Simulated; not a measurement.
# Ba2TbSbO6: spectral function in the small cell's zone, part 2 of 2

Aim: the bands of Ba2TbSbO6 unfolded onto the small cell's zone, to see what the superstructure does to them. Spin–orbit coupling is left out of the bands unless a step names it.

DFT, LDA+U, plane-wave PAW, default files, scalar-relativistic (the session's first sound run).

So far, gap on the k-mesh (eV): step 2 (effective bands) 3.82.

In doubt: a part-filled 4f shell, where there is one, can sit in one of many states, so energies may not be the lowest and differences between runs may mislead; derivatives with an open 4f shell can jump between states, which bears on forces and vibrations.

### 3. With PBEsol

This step: DFT, PBEsol+U, plane-wave PAW, default files, scalar-relativistic.

The run is repeated with PBEsol on the same cell, to see how much the levels hang on the functional.

input.yaml

```yaml
crystal:
  lattice:
    - [0.0, 4.226, 4.226]
    - [4.226, 0.0, 4.226]
    - [4.226, 4.226, 0.0]
  atoms:
    - { symbol: Tb, position: [0.5, 0.5, 0.5], spin: 6.0 }
    - { symbol: Ba, position: [0.75, 0.75, 0.75] }
    - { symbol: Ba, position: [0.25, 0.25, 0.25] }
    - { symbol: Sb, position: [0.0, 0.0, 0.0] }
    - { symbol: O, position: [0.765, 0.765, 0.235] }
    - { symbol: O, position: [0.235, 0.235, 0.765] }
    - { symbol: O, position: [0.765, 0.235, 0.765] }
    - { symbol: O, position: [0.235, 0.765, 0.765] }
    - { symbol: O, position: [0.235, 0.765, 0.235] }
    - { symbol: O, position: [0.765, 0.235, 0.235] }
magnetization:
  spin_polarized: true
kpoints:
  mp_grid: { grid: [6, 6, 6] }
scf:
  occupations: { method: fermi_dirac, width: 0.02 }
  n_extra_bands: 10
hamiltonian:
  xc: pbesol
  pseudopotentials: { kind: paw }
  hubbard: [{ species: Tb, l: f, u_eff: 6 }]
output:
  forces: true
  stress: true
  eigenstates:
    kpoints:
      - [0.0, 0.0, 0.0]
      - [0.0625, 0.0, 0.0625]
      - [0.125, 0.0, 0.125]
      - [0.1875, 0.0, 0.1875]
      - [0.25, 0.0, 0.25]
      - [0.3125, 0.0, 0.3125]
      # [... 45 more points ...]
      - [-0.375, -0.375, 0.0]
      - [-0.4375, -0.4375, 0.0]
    e_range: [-12.0, 8.0]
    unfold: { supercell_matrix: [[0, 1, 1], [1, 0, 1], [1, 1, 0]] }
```

Launch:

```console
$ dft run input.yaml --threads 4 --pin off --max-ram 10240MiB --backend cpu --events-out ev --progress --plain --runs-dir out
```

It took 26 s on 4 threads of Intel Xeon Platinum 8488C (Sapphire Rapids), shared host; peak memory 1.1 GiB.

This step gave:

```
free energy            : -31346.9978 eV
Fermi energy           : 11.81 eV
absolute magnetization : 6.056 μB
pressure               : -0.6044 GPa
gap on the k-mesh      : 3.872 eV
```

A(k,E), total, spin up over k along the path and E. Zero: valence-band maximum.

Ten even steps from '_' (0.0 eV⁻¹) to '@' (5.9 eV⁻¹), each cell a mean:
```
__..++==::......__..--++..____----::____....::::::..::::::__
++##--______________..--##++##==::............______....____
--....__________________..----______________________________
..________________________..________________________________
____________________________________________________________
____________________________________________________________
____________________________________________________________
____________________________________________________________
....________..::..::............::--==++++==::____--++--....
@@%%++======--==------++##@@%%======::....::==++==::..--==--
..--######****==::==**++==..::##--::--....::--==**--..::::::
______..::--::==++==..::..__..__--++++%%%%**====--**##++++++
____________..::::::..______________________..________..::::
--::--==--::::::::::....::--==..____..::::......--::....::::
....::....::::......----::....--==--::....::--::......::....
======================++======++++++========++==============
::::::::::::..::::::......::::........::........::::....::::
____________________________________________________________
____________..______..____________....____......______....__
____________________________________________________________
____________________________________________________________
____________________________________________________________
```
Columns: k along the path (Å⁻¹) from 0 to 5.62 (not evenly spaced); rows upwards: E (eV) from -9.74 to 6.10.

Peaks of A(k,E) at the labelled points: for each region the eleven nearest the zero at most, each over 6 % of that point's highest, and the highest may be left out; weight and spread sum the levels within three half widths or 0.3 eV, so near peaks share levels. Peaks of the spectral function, the first 40 of 44 rows:

| point | weight on | E (eV) | A (1/eV) | weight near the peak | rms spread of levels (eV) |
| --- | --- | --- | --- | --- | --- |
| Γ | total | -4.18 | 2.236 | 0.499 | 0 |
| Γ | total | -3.42 | 16.08 | 4.196 | 0.017 |
| Γ | total | -2.08 | 2.189 | 0.73 | 0.069 |
| Γ | total | -0.98 | 19.8 | 6.18 | 0.044 |
| Γ | total | -0.62 | 14.24 | 5.443 | 0.082 |
| Γ | total | -0.46 | 13.4 | 5.443 | 0.082 |
| Γ | total | -0.02 | 1.83 | 0.286 | 0.002 |
| Γ | total | 3.9 | 3.732 | 1.207 | 0.052 |
| Γ | total | 3.94 | 3.752 | 1.207 | 0.052 |
| Γ | total | 4.62 | 16.19 | 3.984 | 0.001 |
| Γ | total | 5.14 | 14.57 | 6.221 | 0.134 |
| X | total | -5.26 | 6.633 | 3.061 | 0.125 |
| X | total | -4.18 | 2.329 | 0.501 | 0 |
| X | total | -3.54 | 9.595 | 3.16 | 0.052 |
| X | total | -3.24 | 3.043 | 2.403 | 0.125 |
| X | total | -2.18 | 5.108 | 1.918 | 0.107 |
| X | total | -1.96 | 3.293 | 1.918 | 0.107 |
| X | total | -1.52 | 10.59 | 6.983 | 0.164 |
| X | total | -1.22 | 20.98 | 8.391 | 0.144 |
| X | total | -0.8 | 6.317 | 3.002 | 0.127 |
| X | total | 4.18 | 2.305 | 0.974 | 0.102 |
| X | total | 4.38 | 2.308 | 0.974 | 0.102 |
| M | total | -4.18 | 2.285 | 0.499 | 0 |
| M | total | -3.54 | 6.277 | 1.84 | 0.053 |
| M | total | -3.24 | 10.06 | 3.597 | 0.14 |
| M | total | -1.96 | 16.06 | 6.082 | 0.106 |
| M | total | -1.48 | 2.949 | 1.443 | 0.142 |
| M | total | -1.2 | 4.893 | 2.372 | 0.147 |
| M | total | -1.06 | 5.673 | 4.859 | 0.169 |
| M | total | -0.8 | 11.11 | 3.998 | 0.111 |
| M | total | -0.06 | 7.749 | 1.906 | 0.002 |
| M | total | 4.18 | 2.399 | 1.026 | 0.102 |
| M | total | 4.38 | 2.42 | 1.026 | 0.102 |
| R | total | -5.46 | 6.327 | 2.879 | 0.107 |
| R | total | -5.24 | 6.584 | 2.879 | 0.107 |
| R | total | -4.18 | 2.167 | 0.501 | 0 |
| R | total | -3.42 | 7.056 | 1.804 | 0.017 |
| R | total | -2.02 | 28.04 | 9.27 | 0.066 |
| R | total | -0.96 | 3.419 | 0.82 | 0.034 |
| R | total | -0.46 | 2.349 | 0.557 | 0.081 |

Edge weights, by row:

| state (among the solved points) | E (eV) | k1 | k2 | k3 | weight |
| --- | --- | --- | --- | --- | --- |
| valence top | 0 | 0.5 | 0.5 | 0.5 | 0.952 |
| valence top | 0 | 0 | 0 | 0 | 0.048 |
| conduction bottom | 3.872 | 0 | 0 | 0 | 0.607 |
| conduction bottom | 3.872 | 0.5 | 0.5 | 0.5 | 0.393 |

Levels are drawn here with a half width of 0.08 eV, so heights of A(k,E) don't compare between steps with other widths.

Side by side:

| quantity | this run | base run | difference |
| --- | --- | --- | --- |
| gap on the k-mesh (eV) | 3.8720 | 3.8231 | 0.0489 |

One result that differs is the gap on the k-mesh, 3.87 eV against 3.82 eV.

At this level the gap is 3.87 eV on the k-mesh of the self-consistent run, which can miss the band edges. The cell carries a net spin moment of 6.00 μB and an absolute one of 6.06 μB. The largest force, 0.34 eV/Å, shows that the atoms would still move at this level, mesh and basis.

### 4. Other settings

This step: DFT, LDA+U, plane-wave PAW, default files, scalar-relativistic; changed: scf.occupations.method = "gaussian", scf.occupations.width = 0.01, accuracy = "medium".

Some settings are changed to see whether the read-outs move.

input.yaml, the sections that differ from step 3:

```yaml
scf:
  occupations: { method: gaussian, width: 0.01 }
  n_extra_bands: 10
hamiltonian:
  xc: lda
  pseudopotentials: { kind: paw }
  hubbard: [{ species: Tb, l: f, u_eff: 6 }]
output:
  forces: true
  stress: true
  eigenstates:
    kpoints:
      - [0.0, 0.0, 0.0]
      - [0.25, 0.0, 0.25]
      - [0.5, 0.0, 0.5]
      - [0.5, 0.25, -0.25]
      - [0.5, 0.5, 0.0]
      - [0.375, 0.375, -0.25]
      # [... 7 more points ...]
      - [-0.375, 0.25, -0.375]
      - [-0.25, -0.25, 0.0]
    e_range: [-12.0, 8.0]
    unfold: { supercell_matrix: [[0, 1, 1], [1, 0, 1], [1, 1, 0]] }
accuracy: medium
# crystal, magnetization, kpoints: as in step 3
```

Wall time 22 s (4 threads); peak memory 0.81 GiB.

Numbers from this step:

```
free energy            : -30972.1061 eV
Fermi energy           : 11.53 eV
absolute magnetization : 6.050 μB
pressure               : -4.655 GPa
gap on the k-mesh      : 3.823 eV
```

A(k,E), total, spin up over k along the path and E. Zero: valence-band maximum.

Ten even steps from '0' (0.01 eV⁻¹) to '9' (4.93 eV⁻¹), each cell a mean:
```
06221151034102222031
74000028761112100100
41101001410001001001
10000000100000000000
00000000000000000000
00000000000000000000
00000000000000000000
00000000000000000000
31012212323576300742
96544468966212575134
18973654183413559133
11226221104697442976
10123200100010101123
42322213430222123212
12121232124212321121
66565566667656665565
11212111110111112112
00000000000000000000
01010111000101110010
00000000000000000000
00000000000000000000
00000000000000000000
```
Columns: k along the path (Å⁻¹) from 0 to 5.62 (not evenly spaced); rows upwards: E (eV) from -9.79 to 6.05.

Peaks of A(k,E) at the labelled points: for each region the eleven nearest the zero at most, each over 6 % of that point's highest, and the highest may be left out; weight and spread sum the levels within three half widths or 0.3 eV, so near peaks share levels. Peaks of the spectral function, the first 40 of 44 rows:

| point | weight on | E (eV) | A (1/eV) | weight near the peak | rms spread of levels (eV) |
| --- | --- | --- | --- | --- | --- |
| Γ | total | -5.19 | 5.678 | 3.123 | 0.126 |
| Γ | total | -4.25 | 1.912 | 0.499 | 0 |
| Γ | total | -3.41 | 12.96 | 4.179 | 0.018 |
| Γ | total | -2.09 | 1.955 | 0.732 | 0.076 |
| Γ | total | -0.99 | 16.39 | 6.178 | 0.065 |
| Γ | total | -0.61 | 12.8 | 5.939 | 0.11 |
| Γ | total | -0.47 | 11.91 | 5.441 | 0.081 |
| Γ | total | -0.03 | 1.792 | 0.288 | 0.002 |
| Γ | total | 3.87 | 3.467 | 1.188 | 0.048 |
| Γ | total | 4.59 | 13.31 | 3.984 | 0.001 |
| Γ | total | 5.09 | 13.1 | 3.669 | 0.015 |
| X | total | -5.19 | 5.464 | 2.573 | 0.13 |
| X | total | -4.25 | 1.975 | 0.5 | 0 |
| X | total | -3.55 | 8.304 | 3.185 | 0.062 |
| X | total | -3.25 | 2.821 | 2.399 | 0.124 |
| X | total | -2.19 | 4.639 | 1.905 | 0.112 |
| X | total | -1.97 | 3.181 | 1.905 | 0.112 |
| X | total | -1.53 | 10.01 | 5.224 | 0.154 |
| X | total | -1.23 | 18.05 | 7.937 | 0.132 |
| X | total | -0.81 | 6.849 | 2.989 | 0.133 |
| X | total | 4.11 | 2.026 | 0.972 | 0.096 |
| X | total | 4.29 | 2.052 | 0.972 | 0.096 |
| M | total | -4.25 | 1.939 | 0.5 | 0 |
| M | total | -3.53 | 5.661 | 3.332 | 0.166 |
| M | total | -3.23 | 8.41 | 2.946 | 0.104 |
| M | total | -1.97 | 13.41 | 6.095 | 0.111 |
| M | total | -1.49 | 2.94 | 1.417 | 0.146 |
| M | total | -1.05 | 4.835 | 4.849 | 0.171 |
| M | total | -0.79 | 10.59 | 4.011 | 0.105 |
| M | total | -0.05 | 6.373 | 1.905 | 0.002 |
| M | total | 4.11 | 2.114 | 1.028 | 0.096 |
| M | total | 4.29 | 2.152 | 1.028 | 0.096 |
| M | total | 5.17 | 5.079 | 3.018 | 0.13 |
| R | total | -5.43 | 5.21 | 2.877 | 0.126 |
| R | total | -5.19 | 5.368 | 2.877 | 0.126 |
| R | total | -4.25 | 1.842 | 0.501 | 0 |
| R | total | -3.41 | 5.82 | 1.821 | 0.018 |
| R | total | -2.03 | 22.82 | 9.268 | 0.073 |
| R | total | -0.83 | 2.577 | 1.053 | 0.135 |
| R | total | -0.45 | 2.362 | 0.559 | 0.08 |

Edge weights, by row:

| state (among the solved points) | E (eV) | k1 | k2 | k3 | weight |
| --- | --- | --- | --- | --- | --- |
| valence top | 0 | 0.5 | 0.5 | 0.5 | 0.952 |
| valence top | 0 | 0 | 0 | 0 | 0.048 |
| conduction bottom | 3.823 | 0 | 0 | 0 | 0.597 |
| conduction bottom | 3.823 | 0.5 | 0.5 | 0.5 | 0.403 |

Levels are drawn here with a half width of 0.1 eV, so heights of A(k,E) don't compare between steps with other widths.

Side by side:

| quantity | this run | base run | difference |
| --- | --- | --- | --- |
| gap on the k-mesh (eV) | 3.8231 | 3.8231 | -6.9e-7 |

The gap on the k-mesh moves by 0.00 eV at most against the base run, and the converged energy is the same to the last digits.

### 5. Outcome

- least gap of the main run, on its meshes and path: 3.82 eV
- valence top among the solved points: 0.00 eV, weight 0.95 at (0.50, 0.50, 0.50) of the small cell's zone
- conduction bottom among the solved points: 3.82 eV, weight 0.60 at (0.00, 0.00, 0.00) of the small cell's zone
- weight of the stored levels near the edges (6 eV each way at most) held by levels of under half a state: 13 %, in 8.6 levels a point
- strongest listed peak within 13 eV of the zero, at 1486.7 eV: 5.3 eV binding, mostly Tb 4f
- strongest listed peak within 13 eV of the zero, at 21.2 eV: 0.9 eV binding, mostly O 2p
- Tb 4f centre of the filled part: -4.58 eV (8.1 states an atom)

In words: In Ba2TbSbO6, 59 % of the unfolded weight of the stored levels near the edges (6 eV each way at most) lies in levels of weight 0.8 or more, which follow one band of the small cell, and 13 % in levels under 0.5 (counting the strongest levels, 40 or so a point); close or degenerate levels can share a band's weight without a visible splitting, and the cell has a gap of 3.82 eV. At 21.2 eV the valence spectrum has its highest listed peaks within 8.75 eV at 0.9 eV (O 2p), 1.8 eV (O 2p), 3.7 eV (O 2p) and 4.3 eV (O 2p). At 1486.7 eV the valence spectrum has its highest listed peaks within 13 eV at 0.8 eV (Tb 4f), 4.3 eV (Tb 4f), 5.3 eV (Tb 4f) and 10.3 eV (Ba 5p). The shell named is the one with most of the intensity, cross sections included, not always the one with most states there. In the main run, from 1486.7 eV towards hard X-rays the Ba 5s share grows by 8 points, as its cross section falls more slowly with photon energy than those of the shells it gains on. With PBEsol, the gap moves from 3.82 to 3.87 eV. The state is magnetic, reached from one typed start; no other magnetic start was tried. Band theory can't give the multiplets or the screened and unscreened peaks that open f shells show in photoemission, so the f part is a rough guide. Spin–orbit coupling is left out, which matters for the heavy atoms here. Semilocal Kohn–Sham gaps are too small. The small cell is a construct: the lattice that results if the sites told apart by the superstructure are taken as alike. No such crystal need exist. Point labels of the unfolded spectra are those of the small cell's ideal zone; band tables of other cells use their own zones, and a strained cell shifts the points a little. In an ordered cell, fractional weights come from the new period, which folds the small cell's bands onto each other and mixes them.

[Logs are printed without paths, hosts, clocks, repeated set-up lines and the standing remarks that a program may print on its own settings, such as how far it seeks lower states.]

[Hosts, paths, dates, database ids (printed as entryN), source tags and the programs' standing remarks are cut or masked in the printed files.]

[Maps of the electrostatic potential energy from the program leave out the sawtooth potential of an applied field or a dipole correction, so their vacuum need not be flat; work functions include it.]
